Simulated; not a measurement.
**Li9S3N (Pm-3m): S_i (8-fold void), q = −1**

Aim: the structure, spin and electronic states of S_i (8-fold void) in Li9S3N (Pm-3m) with charge −1. The model is a cell of 104 host atoms with 1 S put in.

Main program and level: unnamed code; plane-wave PAW DFT, PBEsol and LDA; relaxation and single points of a defect supercell at fixed charge in a uniform background.

Report form: the programs' logs are mostly left out.

## 1. The starting structure

The cell holds 105 atoms: 72 Li, 25 S and 8 N. Its edges and angles: a = 10.909 Å, b = 10.909 Å, c = 10.909 Å, α = 90.0°, β = 90.0°, γ = 90.0°. It derives from Li9S3N (space group Pm-3m). Nearest the centre at fractional (0.000, 0.000, 0.250): S105 at 0.00 Å, Li9 at 2.28 Å, Li53 at 2.28 Å, Li34 at 2.28 Å, Li81 at 2.28 Å, Li57 at 2.28 Å, Li30 at 2.28 Å, Li2 at 2.28 Å. The cell carries charge −1.

Known beforehand: the electronic dielectric constant, 4.54, and the static one, 11.18, from a response run on this crystal (DFPT, PBEsol) at that run's own cell.

The cell's shortest repeat is 10.9 Å.

The total moment is held at 1 μB.

## 2. Geometry, PBEsol

Each atom starts 0.05 Å or so off its site in a random direction: a symmetric start keeps its symmetry, and would miss off-centre moves and Jahn–Teller distortions. Forces are taken at one point at (¼, ¼, ¼). The cell holds 1 electron more than the neutral one, with a uniform background that keeps it neutral on the whole. The electron count is odd, so at least one spin is unpaired; this run locks the moment at 1 μB.

The input, qm1_M1.relax/input.yaml:

```yaml
crystal:
  lattice:
    - [5.45472802, 0.0, 0.0]
    - [0.0, 5.45472802, 0.0]
    - [0.0, 0.0, 5.45472802]
  atoms:
    - { symbol: Li, position: [0.78303726, 0.21696274, 0.78303726] }
    - { symbol: Li, position: [0.21696274, 0.21696274, 0.21696274] }
    - { symbol: Li, position: [0.78303726, 0.78303726, 0.78303726] }
    - { symbol: Li, position: [0.21696274, 0.78303726, 0.21696274] }
    - { symbol: Li, position: [0.78303726, 0.21696274, 0.21696274] }
    - { symbol: Li, position: [0.78303726, 0.78303726, 0.21696274] }
    - { symbol: Li, position: [0.5, 0.5, 0.5] }
    - { symbol: Li, position: [0.21696274, 0.78303726, 0.78303726] }
    - { symbol: Li, position: [0.21696274, 0.21696274, 0.78303726] }
    - { symbol: S, position: [0.5, 0.5, 0.0] }
    - { symbol: S, position: [0.0, 0.5, 0.5] }
    - { symbol: S, position: [0.5, 0.0, 0.5] }
    - { symbol: "N", position: [0.0, 0.0, 0.0] }
  supercell: [2, 2, 2]
  defects: [{ interstitial: { symbol: S, position: [0.0, 0.0, 0.25] } }]
total_charge: -1
basis:
  ecutwfc: 420
  xc_grid: 2
hamiltonian:
  xc: pbesol
kpoints:
  mp_grid: { grid: [1, 1, 1], shift: [0.25, 0.25, 0.25] }
magnetization:
  spin_polarized: true
  initial_magnetization: 1
  spin_locking: { lock_magnetization: hard }
scf:
  occupations: { method: fixed }
  max_iter: 100
output:
  forces: true
  charged_corrections: { epsilon: 4.54, static_epsilon: 11.18 }
relax:
  f_tol: 0.02
  max_steps: 80
  random_displacement: { amplitude: 0.05, seed: 7153 }
checkpoint:
  write: "../qm1_M1.relax.run"
  compress: false
  write_wavefunctions: true
  write_every: 100000
```

Command:

```bash
$ dft run input.yaml --threads 4 --pin off --max-ram 7536MiB --backend cpu --events-out ev --progress --plain --runs-dir out
```

Wall time 4.8 min (4 threads of Arm Neoverse V2, shared host); peak memory 4.1 GiB.

The steps of the relaxation:

```
step  energy less that of the first step (eV)  largest force component (eV/Å)
   1                                   0.0000                          2.5117
   2                                  -1.8390                          1.3023
   3                                  -2.4788                          0.1675
   4                                  -2.4854                          0.0632
   5                                  -2.5055                          0.0061
```

The atoms that moved most (Å, from the sites as typed, ahead of the random displacement, the mean shift of all atoms taken out):

```
atom      dx      dy      dz  length
 S12   0.324  -0.008  -0.001   0.324
 S37   0.005  -0.324  -0.001   0.324
 S11  -0.005   0.324  -0.001   0.324
 S64  -0.324   0.007   0.001   0.324
 N26  -0.002  -0.002   0.116   0.116
 N13   0.002   0.001  -0.116   0.116
Li53  -0.018   0.049  -0.054   0.075
Li59  -0.053   0.051   0.000   0.074
```

The largest force component ends at 0.0061 eV/Å, within the tolerance of 0.02 eV/Å. The energy fell by 2.51 eV, counted from the randomly displaced start.

Neighbours of S105 at the end:

```
atom  distance (Å)
 Li9         2.273
Li84         2.274
Li34         2.275
Li53         2.275
Li57         2.276
Li30         2.276
Li81         2.277
 Li2         2.278
```

## 3. Single point

Defect states can disperse in a cell of this size, so the energy is taken again at a 2×2×2 shifted mesh, on the relaxed structure. This run also reports how far each state near the gap is spread, and the spin density at the nuclei.

The sampling is now a 2×2×2 shifted mesh.

The input, qm1_M1.point/input.yaml:

```yaml
crystal:
  checkpoint: "../qm1_M1.relax.run"
  host: checkpoint
total_charge: -1
basis:
  ecutwfc: 420
  xc_grid: 2
hamiltonian:
  xc: pbesol
kpoints:
  mp_grid: { grid: [2, 2, 2], shift: [0.5, 0.5, 0.5] }
magnetization:
  spin_polarized: true
  initial_magnetization: 1
  spin_locking: { lock_magnetization: hard }
scf:
  occupations: { method: fermi_dirac, width: 0.01 }
  max_iter: 100
output:
  forces: true
  eigenvalues: true
  charged_corrections:
    epsilon: 4.54
    static_epsilon: 11.18
    defect_position: [0.0, 0.0, 0.25]
  eigenstates: { localisation: true }
  populations: true
  efg: {}
checkpoint:
  read: "../qm1_M1.relax.run"
  write: "../qm1_M1.point.run"
  compress: false
  write_wavefunctions: false
  write_every: 100000
```

It took 5.7 min on 4 threads; peak memory 5.1 GiB; 22 min of CPU time.

Under PBEsol at a 2×2×2 shifted mesh the largest force component on this structure is 0.01 eV/Å.

States next to the filling edge at the first k-point, on the run's own zero (eigenstates.tsv). The participation number counts the atoms that a state is spread over, of 105; bands count from 0.

```
spin  band  energy (eV)  occupation  participation  largest share on  share
down   197        3.654        1.00           13.9               N65   0.13
down   198        3.687        1.00           23.6               N13   0.08
down   199        3.720        1.00           21.0               N78   0.10
down   200        3.787        1.00           10.4               N13   0.21
down   201        4.450        1.00            7.2              S105   0.33
down   202        4.505        1.00            7.2              S105   0.33
down   203        5.130        0.00            6.4               N26   0.23
down   204        6.725        0.00           91.6              Li44   0.01
down   205        6.967        0.00           96.5              Li19   0.01
down   206        7.215        0.00           63.3               Li7   0.04
down   207        7.634        0.00           97.1              Li54   0.02
  up   198        3.644        1.00           12.5               N65   0.14
  up   199        3.705        1.00           21.1               N65   0.10
  up   200        3.708        1.00           17.9               N78   0.11
  up   201        4.379        1.00            7.7              S105   0.32
  up   202        4.441        1.00            7.6              S105   0.32
  up   203        4.526        1.00            6.4              S105   0.24
  up   204        6.727        0.00           91.5              Li44   0.01
  up   205        6.950        0.00           95.5              Li19   0.02
  up   206        7.204        0.00           62.4              Li20   0.04
  up   207        7.617        0.00           97.4              Li54   0.01
  up   208        7.646        0.00           97.2              Li15   0.02
```

Under PBEsol at the first k-point of a 2×2×2 shifted mesh, the highest filled state is spin up, spread over 6 of 105 atoms, and the lowest empty one, 0.60 eV above it, is spin down, spread over 6 of 105 atoms.

Löwdin populations of the atoms near the centre, and their excess over far atoms of the same element, which can also hold differences between inequivalent host sites (the log counts sites from 0):

```
atom  distance from the centre (Å)  electrons  excess
S105                          0.01      7.046  -0.049
Li84                          2.27      2.352  -0.012
Li30                          2.27      2.353  -0.012
Li57                          2.27      2.353  -0.012
 Li2                          2.27      2.352  -0.012
Li34                          2.28      2.352  -0.012
 Li9                          2.28      2.352  -0.012
Li53                          2.28      2.353  -0.012
```

The largest moments in the atoms' spheres: N26 0.24, N13 0.24, S105 0.19, S77 0.00, S50 0.00, S25 0.00 μB.

Isotropic hyperfine couplings from the contact spin densities (Fermi contact term with core polarisation, no dipolar part), the largest:

```
atom  isotope  distance from the centre (Å)  contact spin density (e/Å³)  A (MHz)
 N26      14N                          2.85                        0.444     21.2
 N13      14N                          2.84                        0.439     21.0
S105      33S                          0.01                        0.103      5.3
Li97      7Li                          4.28                       0.0187      4.8
Li22      7Li                          4.27                       0.0186      4.8
Li15      7Li                          4.28                       0.0184      4.7
Li43      7Li                          4.27                       0.0184      4.7
Li47      7Li                          4.26                       0.0183      4.7
Li94      7Li                          4.27                       0.0183      4.7
Li70      7Li                          4.27                       0.0182      4.7
```

## 4. Single point, LDA

LDA on the same structure is run to see how far the result rests on the functional, though not on the errors that semilocal functionals share; the sampling changes too, to one point at (¼, ¼, ¼), so differences hold both changes.

The sampling is now one point at (¼, ¼, ¼).

The input, qm1_M1.lda/input.yaml:

```yaml
crystal:
  checkpoint: "../qm1_M1.relax.run"
  host: checkpoint
total_charge: -1
basis:
  ecutwfc: 420
  xc_grid: 2
hamiltonian:
  xc: lda
kpoints:
  mp_grid: { grid: [1, 1, 1], shift: [0.25, 0.25, 0.25] }
magnetization:
  spin_polarized: true
  initial_magnetization: 1
  spin_locking: { lock_magnetization: hard }
scf:
  occupations: { method: fermi_dirac, width: 0.01 }
  max_iter: 100
output:
  forces: true
  eigenvalues: true
  charged_corrections:
    epsilon: 4.54
    static_epsilon: 11.18
    defect_position: [0.0, 0.0, 0.25]
checkpoint:
  write: "../qm1_M1.lda.run"
  compress: false
  write_wavefunctions: false
  write_every: 100000
```

Run time: 74 s. Hardware: 4 threads; peak memory 3.8 GiB.

Under LDA at one point at (¼, ¼, ¼) the largest force component on this structure is 0.05 eV/Å. Filled and empty levels lie 0.50 eV apart, against 0.61 eV under PBEsol at the same k-points.

The largest moments in the atoms' spheres: N26 0.24, N13 0.23, S105 0.20, S77 0.00, S25 0.00, S50 0.00 μB.

From the caveats of place-levels on the PBEsol run of this state at a 2×2×2 shifted mesh, each cut to its opening words:

- charge −1 (1 μB): it parts from the run at its places by a charge that spreads by about 2.6 Å along one vector (1.9 Å or more is wide), by its potential at epsilon 4.54, taken [...]
- charge −1 (1 μB): its alignment with the host at atomic sites is doubtful: the mean over the far sites moves by +0.0519 eV from their farther parts to their nearer, more than [...]
- charge −1 (1 μB): 2 of its atoms bear a moment where their sites in the host bear none, a quarter or more of an element's: the host was run without spin, so run it with spin

## 5. Summary of results

```json
{
 "charge": "−1",
 "total moment": "1.00 μB, locked in the input",
 "energy gained in the first finished relaxation of this state as set up": "2.51 eV, from the start as set up",
 "largest displacement from the places given at the start (PBEsol)": "0.32 Å",
 "neighbours of S105 (PBEsol)": "Li 2.27, Li 2.27, Li 2.27, Li 2.28, Li 2.28, Li 2.28, Li 2.28, Li 2.28 Å",
 "highest filled state at the first k-point": "spin up, spread over 6 of 105 atoms",
 "lowest empty state at the first k-point": "0.60 eV above it, spin down, spread over 6 of 105 atoms",
 "largest moment in an atom's sphere": "0.24 μB on N26; 1 other comes within a tenth of that",
 "largest contact hyperfine coupling": "21 MHz (14N, N26)"
}
```

**Reading.** At charge −1 the cell relaxes by 2.51 eV from its start (a figure that depends in part on that start) in its first finished relaxation; after the last one (PBEsol) atoms stand up to 0.32 Å from the places given at the start; at the first k-point the highest filled state is spread over 6 of 105 atoms and the lowest empty one lies 0.60 eV above it. place-levels (PBEsol) holds charge −1 at 1 μB, and puts (0/−1) at 2.78 eV (no change of the lowest state) and (−1/−2) at 1.38 eV (no change of the lowest state) above the valence top, with a gap of 2.37 eV. The energy fell by 2.505 eV from the randomly displaced start; against the sites as typed, S12 ends farthest off, by 0.32 Å, once the mean shift is taken out. Against a neutral run at the same places, place-levels reads the difference in charge as wide (2.56 Å where it is widest against the cell, wide from 1.89 Å); the carrier so read can be that of either run. What this leaves open: PBEsol makes the gap too small and tends to spread out bound carriers.

[Logs are printed without paths, hosts, clocks, repeated set-up lines and the standing remarks that a program may print on its own settings, such as how far it seeks lower states.]

[Hosts, paths, dates, database ids (printed as entryN), source tags and the programs' standing remarks are cut or masked in the printed files.]

[A defect's name tells the site on which it was built; relaxed atoms can leave that site.]

[For some hosts the program warned that the k-mesh of the response run may be too coarse for force constants and the static dielectric constant; such warnings are not shown here.]
